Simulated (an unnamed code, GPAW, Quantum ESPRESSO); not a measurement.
# Angle-resolved view of monolayer GeS

How far below the vacuum do the levels of monolayer GeS lie, and where along the normal do they sit?

Method: DFT, LDA, plane-wave PAW, default files, scalar-relativistic, in the first sound run; inputs show where later runs differ, in the unnamed code, Quantum ESPRESSO 7.5 and GPAW 26.7.0.

### 1. Starting point

Symmetry: Pnma, No. 62, orthorhombic system. Conventional cell: a = 10.481 Å, b = 3.646 Å, c = 4.299 Å, α = 90.00°, β = 90.00°, γ = 90.00°. Ge has 3 S at 2.44 to 2.45 Å nearest. S has 3 Ge at 2.44 to 2.45 Å nearest. Farther neighbours and most contacts between anions are not listed.

Structure file:

```cif
data_structure
_symmetry_space_group_name_H-M 'P 1'
_symmetry_Int_Tables_number 1
_cell_length_a 10.4810
_cell_length_b 3.6460
_cell_length_c 4.2990
_cell_angle_alpha 90.000
_cell_angle_beta 90.000
_cell_angle_gamma 90.000
_cell_volume 164.28
loop_
_atom_site_label
_atom_site_type_symbol
_atom_site_fract_x
_atom_site_fract_y
_atom_site_fract_z
_atom_site_occupancy
Ge1 Ge 0.87790 0.75000 0.87230 1
Ge2 Ge 0.62210 0.25000 0.37230 1
Ge3 Ge 0.37790 0.75000 0.62770 1
Ge4 Ge 0.12210 0.25000 0.12770 1
S5 S 0.15050 0.75000 0.49770 1
S6 S 0.34950 0.25000 0.99770 1
S7 S 0.65050 0.75000 0.00230 1
S8 S 0.84950 0.25000 0.50230 1
```

### 2. The crystal that the slab is cut from

The crystal itself, as given and without relaxation, is the reference for what the surface changes.

input.yaml reads:

```yaml
crystal:
  lattice:
    - [10.481, 0.0, 0.0]
    - [0.0, 3.646, 0.0]
    - [0.0, 0.0, 4.299]
  atoms:
    - { symbol: Ge, position: [0.8779, 0.75, 0.8723] }
    - { symbol: Ge, position: [0.6221, 0.25, 0.3723] }
    - { symbol: Ge, position: [0.3779, 0.75, 0.6277] }
    - { symbol: Ge, position: [0.1221, 0.25, 0.1277] }
    - { symbol: S, position: [0.1505, 0.75, 0.4977] }
    - { symbol: S, position: [0.3495, 0.25, 0.9977] }
    - { symbol: S, position: [0.6505, 0.75, 0.0023] }
    - { symbol: S, position: [0.8495, 0.25, 0.5023] }
kpoints:
  mp_grid: { grid: [4, 8, 6] }
scf:
  occupations: { method: fermi_dirac, width: 0.02 }
  n_extra_bands: 12
hamiltonian:
  xc: lda
  pseudopotentials: { kind: paw }
output:
  forces: true
  stress: true
  efg: { contact_densities: true }
  dos:
    projected: true
    de: 0.05
    e_range: [-30, 12]
    nscf_kmesh: { grid: [4, 12, 10] }
```

Run with:

```
dft run input.yaml --threads 8 --pin off --max-ram 14336MiB --backend cpu --events-out ev --progress --plain --runs-dir out
```

Numbers of over 12 decimals in the logs are rounded to 6 here.

What it wrote:

```text
scf.n_extra_bands = 12 over 40 filled bands (N_el = 80.0): the run solves 52 bands
Engine: dft, aarch64-unknown-linux-gnu
Pseudopotentials: kind: paw
Pseudopotential: Ge, paw, valence charge 14, recommended cutoff 420 eV (normal), Ge.paw
Pseudopotential: S, paw, valence charge 6, recommended cutoff 420 eV (normal), S.paw
Functional definition: SPW92
  exchange = slater_x
  correlation = pw_c
Crystal: 8 atoms, lattice volume = 164.281 Å³
Basis set: ecut = 420 eV, 3225 PW (Γ)
Bands: 52, of which v1, the nominal top of the filled ones, is band 40 counted from 1 (39 counted from 0)
Symmetry: 8 space group operations
Space group: Pnma (ITA 62), of the structure as read, at distance tolerance 5.5e-5 Å
k-points: 60 of 192
Non-local potential: Ge, projectors of the file, l = 0: 2, l = 1: 2, l = 2: 3, l = 3: 1
Non-local potential: S, projectors of the file, l = 0: 2, l = 1: 2, l = 2: 2
PAW form: soft (Blöchl's): semilocal exchange-correlation on the pseudo side does not see the compensation charge
PAW frozen core: Ge, regenerated for the run's functional, and the local potential with it (the file was generated under x = pbe(κ = 0.804, μ = 0.219515), c = pbe(β = 0.066725))
PAW frozen core: S, regenerated for the run's functional, and the local potential with it (the file was generated under x = pbe(κ = 0.804, μ = 0.219515), c = pbe(β = 0.066725))
PAW one-centre angular grid: Ge, 590 points (default); XC on 64 Gauss nodes
PAW one-centre angular grid: S, 110 points (default); XC on 64 Gauss nodes
Initial density: superposition of atomic densities (neutral atoms: chi_scale 0, normalization atom), corrected by the library's trained network
Initial wavefunctions: pseudopotential atomic-orbital guess
Functional: x = slater, c = lda
SCF iter   1: F=—  HF=-20343.346949 eV  |F-HF|=—  |Δ(HF+E_count)|=         —  Δρ=6.66e-3  dr2=1.09e-1  ethr=1.77e-3  ⟨swp⟩=6.2  Hψ=11951  notcnv=0  defer=2
preconditioner: auto → Resta (q_TF=auto, 2.420 Å⁻¹)  ε∞=2.9  [insulator: Δε(μ)=0.962 eV  Ē_g=18.921 eV  σ=0.020 eV  W_gap=1.00  n_scr=44 (ndim 8)  ℏωp=25.9 eV  f_vac=0.000  D(μ)=0.00/eV (n_scr^D=0)  ε∞_Penn≈2.9]
SCF iter   2: F=—  HF=-20343.322425 eV  |F-HF|=—  |Δ(HF+E_count)|=   2.45e-2  Δρ=3.68e-3  dr2=3.44e-2  ethr=1.36e-4  ⟨swp⟩=1.4  Hψ=3697  notcnv=0  defer=232
SCF iter   3: F=—  HF=-20343.312965 eV  |F-HF|=—  |Δ(HF+E_count)|=   9.46e-3  Δρ=6.18e-4  dr2=4.35e-4  ethr=4.30e-5  ⟨swp⟩=2.7  Hψ=4223  notcnv=0  defer=325
SCF iter   4: F=—  HF=-20343.312411 eV  |F-HF|=—  |Δ(HF+E_count)|=   5.54e-4  Δρ=2.01e-4  dr2=4.12e-5  ethr=5.44e-7  ⟨swp⟩=2.0  Hψ=5195  notcnv=0  defer=325
SCF iter   5: F=—  HF=-20343.312407 eV  |F-HF|=—  |Δ(HF+E_count)|=   4.56e-6  Δρ=3.96e-5  dr2=1.49e-6  ethr=5.15e-8  ⟨swp⟩=2.0  Hψ=5195  notcnv=0  defer=325
SCF iter   6: F=-20343.312407 eV  HF=-20343.312407 eV  |F-HF|=4.93e-9  |Δ(HF+E_count)|=   3.25e-7  Δρ=7.54e-6  dr2=7.08e-8  ethr=1.25e-10  ⟨swp⟩=8.8  Hψ=13086  notcnv=0
SCF 1 converged in 6 iterations: F = -20343.312407 eV  dr2 = 7.08e-8
  greatest PAW one-centre occupation: 0.999 electrons in one spin orbital (limit 2), on the Ge atom at site 3 (counted from 0), in its partial waves of l = 2
NSCF: frozen V_eff on 126 k-points
SCF converged after 6 iterations
Free energy (F): -20343.312407 eV
Harris-Foulkes:  -20343.312407 eV  (|F-HF|=4.93e-9)
Internal energy: -20343.312407 eV  (E = F + TS)
E sigma→0 (E₀):  -20343.312407 eV
Fermi energy:    7.802110 eV
--- Per-component energies (eV) ---
  E_band       = -625.174049
  E_kinetic    = 867.220486
  E_local      = -10285.001231  (includes V_loc(G=0)·N_el)
  E_nonlocal   = 1788.051301
  E_hartree    = 4434.242781
  E_xc         = -684.562023
  E_vxc        = -609.148676  (∫ρ·V_xc dr)
  E_paw        = -10021.434544  (= ΣΔE_a)
  E_vpaw       = -1254.785332  (= ΣTr[D̂ρ^β])
  E_aug_tail   = 0.001265  (compensation charges beyond the density's cutoff)
  E_ewald      = -6450.076537
  E_core_change = 8.246095  (= ΣΔE_core)
  E_smearing   = -0.000000  (= −TS)
  E_closure    = -0.000000  (closes the sum)
  Σ components = -20343.312407   (vs F -20343.312407, Δ=0.00e0)
--- Forces (eV/Å), atoms counted from 1 ---
  atom   1  Ge    -0.04416830     0.00000000    -0.01109995
  atom   2  Ge     0.04416830     0.00000000    -0.01109995
  atom   3  Ge    -0.04416830    -0.00000000     0.01109995
  atom   4  Ge     0.04416830    -0.00000000     0.01109995
  atom   5  S      0.02879737     0.00000000     0.00706166
  atom   6  S     -0.02879737     0.00000000     0.00706166
  atom   7  S      0.02879737    -0.00000000    -0.00706166
  atom   8  S     -0.02879737    -0.00000000    -0.00706166
  max |Σ_I F_I| component: 1.73e-17 eV/Å
--- Stress (GPa, compression-positive) ---
       -2.805841       0.000000       0.000000
        0.000000      -2.571336      -0.000000
        0.000000      -0.000000      -2.628491
  P = ⅓ Tr σ = -2.6686 GPa (-26.686 kbar)
--- PAW observables at the nuclei: V_zz in 10²¹ V/m², potentials from the cell's mean, atoms counted from 1 ---
  atom   1  Ge V_zz =    -7.308210   η = 0.3460   by run symmetry: allowed
            electrostatic potential = -4320.529534 V   contact ρ = 209255.958250 e/Å³
  atom   2  Ge V_zz =    -7.308210   η = 0.3460   by run symmetry: allowed
            electrostatic potential = -4320.529534 V   contact ρ = 209255.958250 e/Å³
  atom   3  Ge V_zz =    -7.308210   η = 0.3460   by run symmetry: allowed
            electrostatic potential = -4320.529534 V   contact ρ = 209255.958250 e/Å³
  atom   4  Ge V_zz =    -7.308210   η = 0.3460   by run symmetry: allowed
            electrostatic potential = -4320.529534 V   contact ρ = 209255.958250 e/Å³
  atom   5  S  V_zz =    -5.431729   η = 0.0256   by run symmetry: allowed
            electrostatic potential = -1633.738140 V   contact ρ = 19607.502527 e/Å³
  atom   6  S  V_zz =    -5.431729   η = 0.0256   by run symmetry: allowed
            electrostatic potential = -1633.738140 V   contact ρ = 19607.502527 e/Å³
  atom   7  S  V_zz =    -5.431729   η = 0.0256   by run symmetry: allowed
            electrostatic potential = -1633.738140 V   contact ρ = 19607.502527 e/Å³
  atom   8  S  V_zz =    -5.431729   η = 0.0256   by run symmetry: allowed
            electrostatic potential = -1633.738140 V   contact ρ = 19607.502527 e/Å³
--- Band table (eV; the first three rows and the last of 60) ---
  k-point 0: bands = [... 36 lower, 5.6591, 6.4192, 6.4516, 7.2778, 8.3199, 9.7751, 9.9608, 10.2301, ... 8 higher]
  k-point 1: bands = [... 36 lower, 5.7204, 5.9756, 6.8526, 7.1717, 8.4523, 9.5676, 9.9894, 10.0689, ... 8 higher]
  k-point 2: bands = [... 36 lower, 5.6890, 6.8185, 6.8596, 7.2405, 8.7475, 9.0928, 9.3196, 9.7738, ... 8 higher]
  k-point 59: bands = [... 36 lower, 5.8519, 5.8519, 5.8519, 5.8519, 10.0415, 10.0415, 10.0415, 10.0415, ... 8 higher]
```

Run time: 18 s. Hardware: 8 threads of Arm Neoverse N1, shared host; peak memory 0.95 GiB.

Reading the cycles: dr2 is the Hartree energy of the density residual (eV), the measure of convergence; HF is the Harris–Foulkes estimate of the energy, which meets the free energy F at convergence.

This step gave:

```
free energy                                    : -20343.3124 eV
Fermi energy                                   : 7.802 eV
symmetry operations                            : 8
pressure                                       : -2.669 GPa
gap on the k-mesh                              : 1.042 eV
zero of energy                                 : valence-band maximum
share of occupied states in no projected shell : 0.0035 of the occupied states in the window
```

The spectra weight each projected shell by its atomic cross section (Dirac–Hartree–Slater) and angular factor, for unpolarised light with the analyser at 45° from the beam. Broadening, on top of any smearing of the DOS itself: a Gaussian of 0.45 eV and a Lorentzian of 0.2 eV plus 0 times the binding energy (full widths), Fermi edge at 20 K. Curves are cut 10 eV under the photon energy, above any shell that the free atom's threshold puts out of reach, or at the lower edge of the window: 11.2 eV at 21.2 eV, 26 eV at 40.8 eV, 26 eV at 150 eV, 26 eV at 1486.7 eV and 26 eV at 9251.7 eV. Dipole terms alone, which is rough above 3 keV; no background, satellites or final-state effects.

Share of each shell in the spectrum's area (%), by photon energy:

| shell | 21.2 eV | 40.8 eV | 150 eV | 1486.7 eV | 9251.7 eV |
| --- | --- | --- | --- | --- | --- |
| Ge 4s | 0.1 | 4.1 | 0.6 | 4.9 | 37.5 |
| Ge 4p | 20.6 | 4.3 | 0.3 | 2.8 | 7.1 |
| Ge 3d | 0.0 | 58.4 | 93.5 | 81.4 | 28.1 |
| S 3s | 0.0 | 10.5 | 1.4 | 6.2 | 23.5 |
| S 3p | 79.3 | 22.8 | 4.1 | 4.7 | 3.8 |

### 3. Relaxing the atoms

System of this step: GeS. The cell holds 4 atoms: 2 Ge and 2 S. Cell: a = 3.646 Å, b = 4.299 Å, c = 17.681 Å, α = 90.0°, β = 90.0°, γ = 90.0°. It derives from GeS. How the cell was made: sheets cut from a layered crystal; 1 sheet. Regions: L1, 2 atoms (1 S and 1 Ge); L2, 2 atoms (1 Ge and 1 S). Vacuum lies along c.

The cut or typed positions aren't at rest, and spectra shift with geometry, so the relaxation comes first. A dispersion term is on. Its parameters are those fitted for PBE, a rough choice beside LDA, which binds strongly by itself.

input.yaml reads:

```yaml
crystal:
  lattice:
    - [3.646, 0.0, 0.0]
    - [0.0, 4.299, 0.0]
    - [0.0, 0.0, 17.6810398]
  atoms:
    - { symbol: Ge, position: [0.75, 0.6277, 0.575816802] }
    - { symbol: S, position: [0.25, 0.9977, 0.558981797] }
    - { symbol: S, position: [0.75, 0.4977, 0.441018203] }
    - { symbol: Ge, position: [0.25, 0.1277, 0.424183198] }
kpoints:
  mp_grid: { grid: [6, 6, 1] }
scf:
  occupations: { method: fermi_dirac, width: 0.02 }
  n_extra_bands: 8
hamiltonian:
  xc: lda
  pseudopotentials: { kind: paw }
  dispersion: d3bj
output:
  forces: true
  write_potential: true
  volumetric_format: []
relax:
  f_tol: 0.03
  max_steps: 45
  cell: { fix: [c, alpha, beta] }
```

What it wrote:

```text
Warning: the engine holds no damping parameters fitted to this dispersion correction and functional, so the run takes those fitted to pbe (hamiltonian.dispersion, under Limitations)
[...]
Crystal: 4 atoms, lattice volume = 277.135 Å³
Basis set: ecut = 420 eV, 5425 PW (Γ)
Bands: 28, of which v1, the nominal top of the filled ones, is band 20 counted from 1 (19 counted from 0)
Symmetry: 4 space group operations
[...]
k-points: 16 of 36 (time reversal used)
[...]
SCF iter   1: F=—  HF=-10172.035878 eV  |F-HF|=—  |Δ(HF+E_count)|=         —  Δρ=3.38e-3  dr2=4.21e-2  ethr=1.77e-3  ⟨swp⟩=7.3  Hψ=2277  notcnv=0
[...]
SCF iter   7: F=-10172.024316 eV  HF=-10172.024316 eV  |F-HF|=4.62e-9  |Δ(HF+E_count)|=   2.82e-7  Δρ=1.45e-6  dr2=7.78e-9  ethr=2.50e-10  ⟨swp⟩=9.0  Hψ=2699  notcnv=0
SCF 1 converged in 7 iterations: F = -10172.024316 eV  dr2 = 7.78e-9
[...]
relax step   1: F+E_penalty+E_count = -10172.02431572 eV  Δ(F+E_penalty+E_count) = +0.000e0 eV  max|allowed force component| = 5.139e-1 eV/Å  Δτ_max = 0.0000 Å  P = -1.205 GPa  Ω = 277.135 Å³  fix = [c, alpha, beta]  reactions: c -1.190 GPa  (7 SCF iters, dr2 threshold 1.00e-7 eV, accepted)
Crystal: 4 atoms, lattice volume = 261.364 Å³
Basis set: ecut = 420 eV, 5085 PW (Γ)
[...]
iter 1 solved again at ethr=1.90e-5 eV; its pass at ethr=3.10e-3 eV (dr2=7.61e-3 eV) is discarded
[...]
SCF iter   6: F=-10172.099587 eV  HF=-10172.099587 eV  |F-HF|=3.71e-10  |Δ(HF+E_count)|=   1.36e-7  Δρ=3.87e-6  dr2=5.09e-8  ethr=1.00e-9  ⟨swp⟩=10.0  Hψ=2964  notcnv=0
SCF 2 converged in 6 iterations: F = -10172.099587 eV  dr2 = 5.09e-8
[...]
relax step   2: F+E_penalty+E_count = -10172.09958731 eV  Δ(F+E_penalty+E_count) = -7.527e-2 eV  max|allowed force component| = 8.740e-2 eV/Å  Δτ_max = 0.0566 Å  P = +0.171 GPa  Ω = 261.364 Å³  energy of the carried Pulay correction = +6.417e-4 eV  fix = [c, alpha, beta]  reactions: c -0.217 GPa  (6 SCF iters, dr2 threshold 4.00e-7 eV, accepted)
Crystal: 4 atoms, lattice volume = 264.781 Å³
Basis set: ecut = 420 eV, 5137 PW (Γ)
[...]
SCF iter   5: F=-10172.106593 eV  HF=-10172.106593 eV  |F-HF|=6.17e-8  |Δ(HF+E_count)|=   6.98e-7  Δρ=4.69e-6  dr2=6.60e-8  ethr=1.00e-9  ⟨swp⟩=10.0  Hψ=2859  notcnv=0
SCF 3 converged in 5 iterations: F = -10172.106593 eV  dr2 = 6.60e-8
relax step   3: F+E_penalty+E_count = -10172.10659280 eV  Δ(F+E_penalty+E_count) = -7.005e-3 eV  max|allowed force component| = 4.677e-2 eV/Å  Δτ_max = 0.0135 Å  P = +0.021 GPa  Ω = 264.781 Å³  energy of the carried Pulay correction = +4.995e-4 eV  fix = [c, alpha, beta]  reactions: c -0.118 GPa  (5 SCF iters, dr2 threshold 4.00e-7 eV, accepted)
[...]
relax step   4: F+E_penalty+E_count = -10172.10969895 eV  Δ(F+E_penalty+E_count) = -3.106e-3 eV  max|allowed force component| = 1.332e-2 eV/Å  Δτ_max = 0.0158 Å  P = -0.016 GPa  Ω = 265.272 Å³  energy of the carried Pulay correction = +4.792e-4 eV  fix = [c, alpha, beta]  reactions: c -0.007 GPa  (5 SCF iters, dr2 threshold 1.37e-7 eV, accepted)
[...]
relax step   5: F+E_penalty+E_count = -10172.11057182 eV  Δ(F+E_penalty+E_count) = -8.729e-4 eV  max|allowed force component| = 1.874e-2 eV/Å  Δτ_max = 0.0080 Å  P = +0.007 GPa  Ω = 264.863 Å³  energy of the carried Pulay correction = +4.961e-4 eV  fix = [c, alpha, beta]  reactions: c +0.021 GPa  (5 SCF iters, dr2 threshold 1.37e-8 eV, accepted)
[...]
relax step   6: F+E_penalty+E_count = -10172.11077303 eV  Δ(F+E_penalty+E_count) = -2.012e-4 eV  max|allowed force component| = 9.966e-3 eV/Å  Δτ_max = 0.0096 Å  P = -0.018 GPa  Ω = 264.883 Å³  energy of the carried Pulay correction = +4.953e-4 eV  fix = [c, alpha, beta]  reactions: c -0.025 GPa  (8 SCF iters, accepted)
[...]
SCF iter   6: F=-10172.110245 eV  HF=-10172.110245 eV  |F-HF|=7.28e-12  |Δ(HF+E_count)|=  4.18e-11  Δρ=3.57e-8  dr2=3.68e-12  ethr=1.00e-12  ⟨swp⟩=7.1  Hψ=2062  notcnv=0
SCF 7 converged in 6 iterations: F = -10172.110245 eV  dr2 = 3.68e-12
relax step   7: F+E_penalty+E_count = -10172.11024456 eV  Δ(F+E_penalty+E_count) = +5.285e-4 eV  max|allowed force component| = 9.856e-3 eV/Å  Δτ_max = 0.0000 Å  P = -0.017 GPa  Ω = 264.883 Å³  fix = [c, alpha, beta]  reactions: c -0.024 GPa  stress off target by 1.60e-2 GPa on what of the cell is left free  SCF on the basis re-selected at this cell (its energy is not comparable with the rows above)  (6 SCF iters)
basis re-selected at this cell: Δ(F+E_penalty+E_count) = +5.285e-4 eV, ΔP = +0.001 GPa vs the last step (what re-selecting the basis moved, of the pressure what is left beyond the Pulay correction that the steps carried, after the strain that the cell walked since its last selection, with what the two solves' SCF thresholds leave and, on support functions, any second-order correction that the steps lacked; it is no m [...]
WARN: The output density's exchange-correlation potential varies sharply where the density is thin. Do not read a vacuum level from v_tot or v_xc, or from such a field of the output density. On a cell that repeats whose density bears no net charge and no dipole along the vacuum's axis use v_es (v_loc + v_h of the components); under efield.dipole_correction with no amplitude use v_es + v_field, which holds any externa [...]
SCF converged after 6 iterations
Free energy (F): -10172.110245 eV
[...]
Internal energy: -10172.110245 eV  (E = F + TS)
E sigma→0 (E₀):  -10172.110245 eV
Fermi energy:    -0.456110 eV
[...]
--- Forces (eV/Å), atoms counted from 1 ---
  atom   1  Ge     0.00000000     0.00205182    -0.00985565
  atom   2  S      0.00000000    -0.00202389    -0.00303901
  atom   3  S      0.00000000    -0.00202389     0.00303901
  atom   4  Ge     0.00000000     0.00205182     0.00985565
  max |Σ_I F_I| component: 5.59e-5 eV/Å
--- Stress (GPa, compression-positive) ---
       -0.016039       0.000000       0.000000
        0.000000      -0.010003       0.000000
        0.000000       0.000000      -0.024340
  P = ⅓ Tr σ = -0.0168 GPa (-0.168 kbar)
--- Band table (eV; the first three rows and the last of 16) ---
  k-point 0: bands = [... 16 lower, -4.6127, -3.1289, -3.0160, -1.2411, 0.2356, 1.5306, 2.4879, 3.1156, ... 4 higher]
  k-point 1: bands = [... 16 lower, -4.4459, -2.9869, -2.2964, -1.6236, 0.5158, 1.8335, 1.8353, 2.7730, ... 4 higher]
  k-point 2: bands = [... 16 lower, -3.6890, -3.0407, -2.2057, -1.1619, 0.7063, 1.1771, 1.9653, 2.0320, ... 4 higher]
  k-point 15: bands = [... 16 lower, -5.2329, -5.2329, -2.7946, -2.7946, 2.3139, 2.3139, 3.9575, 3.9575, ... 4 higher]
--- Relaxed structure (6 steps of the walk, 6 accepted, 1 SCFs on fresh bases) ---
  F+E_penalty+E_count = -10172.11024456 eV   max|allowed force component| = 9.856e-3 eV/Å   (the final SCF, on the basis selected at the relaxed cell)
  cell:  # Å, volume = 264.8834 Å³
    - [3.639577, 0.0, 0.0]
    - [0.0, 4.116195, 0.0]
    - [0.0, 0.0, 17.6810398]
  atoms:
    - { symbol: Ge, position: [0.750000, 0.615879, 0.571796] }
    - { symbol: S, position: [0.25, 1.009521, 0.560062] }
    - { symbol: S, position: [0.750000, 0.509521, 0.439938] }
    - { symbol: Ge, position: [0.25, 0.115879, 0.428204] }
```

Wall time 14 s (8 threads); peak memory 0.7 GiB; 94 s of CPU time.

Step by step:

| step | energy less that of the first step (eV) | largest force component (eV/Å) | pressure (GPa) | volume (Å³) |
| --- | --- | --- | --- | --- |
| 1 | 0.0000 | 0.5139 | -1.21 | 277.14 |
| 2 | -0.0753 | 0.0874 | 0.17 | 261.36 |
| 3 | -0.0823 | 0.0468 | 0.02 | 264.78 |
| 4 | -0.0854 | 0.0133 | -0.02 | 265.27 |
| 5 | -0.0863 | 0.0187 | 0.01 | 264.86 |
| 6 | -0.0865 | 0.0100 | -0.02 | 264.88 |
| 7* | -0.0859 | 0.0099 | -0.02 | 264.88 |

Relaxation steps marked * repeat the geometry before them on a plane-wave basis chosen anew for their cell, so energy and pressure can jump there.

The run keeps the 4 symmetry operations that it works with, so distortions that break them were not tested.

| cell as run | before | after | change |
| --- | --- | --- | --- |
| a (Å) | 3.646 | 3.640 | -0.2 % |
| b (Å) | 4.299 | 4.116 | -4.3 % |

The atoms that moved most (Å, along periodic axes as changes of fractional coordinates times the final cell, across vacuum about the mean position):

| atom | dx | dy | dz | length |
| --- | --- | --- | --- | --- |
| Ge1 | 0.000 | -0.049 | -0.071 | 0.086 |
| Ge4 | 0.000 | -0.049 | 0.071 | 0.086 |
| S3 | 0.000 | 0.049 | -0.019 | 0.052 |
| S2 | 0.000 | 0.049 | 0.019 | 0.052 |

The relaxed structure:

```xyz
4
Lattice="3.6396 0.0000 0.0000 0.0000 4.1162 0.0000 0.0000 0.0000 17.6810" Properties=species:S:1:pos:R:3
Ge    2.7297    2.5351   10.1099
S     0.9099    4.1554    9.9025
S     2.7297    2.0973    7.7786
Ge    0.9099    0.4770    7.5711
```

A gap read on the k-mesh alone can miss the band edges.

Numbers from this step:

| Item | Value |
| --- | --- |
| free energy | -10172.1102 eV |
| Fermi energy | -0.4561 eV |
| symmetry operations | 4 |
| pressure | -0.01679 GPa |
| gap on the k-mesh | 1.398 eV |
| ionisation potential, upper face | 4.957 eV |
| upper vacuum level less the lowest empty level (Kohn–Sham affinity) | 3.56 eV |
| ionisation potential, lower face | 4.957 eV |

The relaxation ends with a largest force component of 0.0099 eV/Å.

(Part 1 of 8 ends here.)

[Logs are printed without paths, hosts, clocks, repeated set-up lines and the standing remarks that a program may print on its own settings, such as how far it seeks lower states.]

[Hosts, paths, dates, database ids (printed as entryN), source tags and the programs' standing remarks are cut or masked in the printed files.]

[Maps of the electrostatic potential energy from the unnamed code leave out the sawtooth potential of an applied field or a dipole correction, so their vacuum need not be flat; work functions include it.]
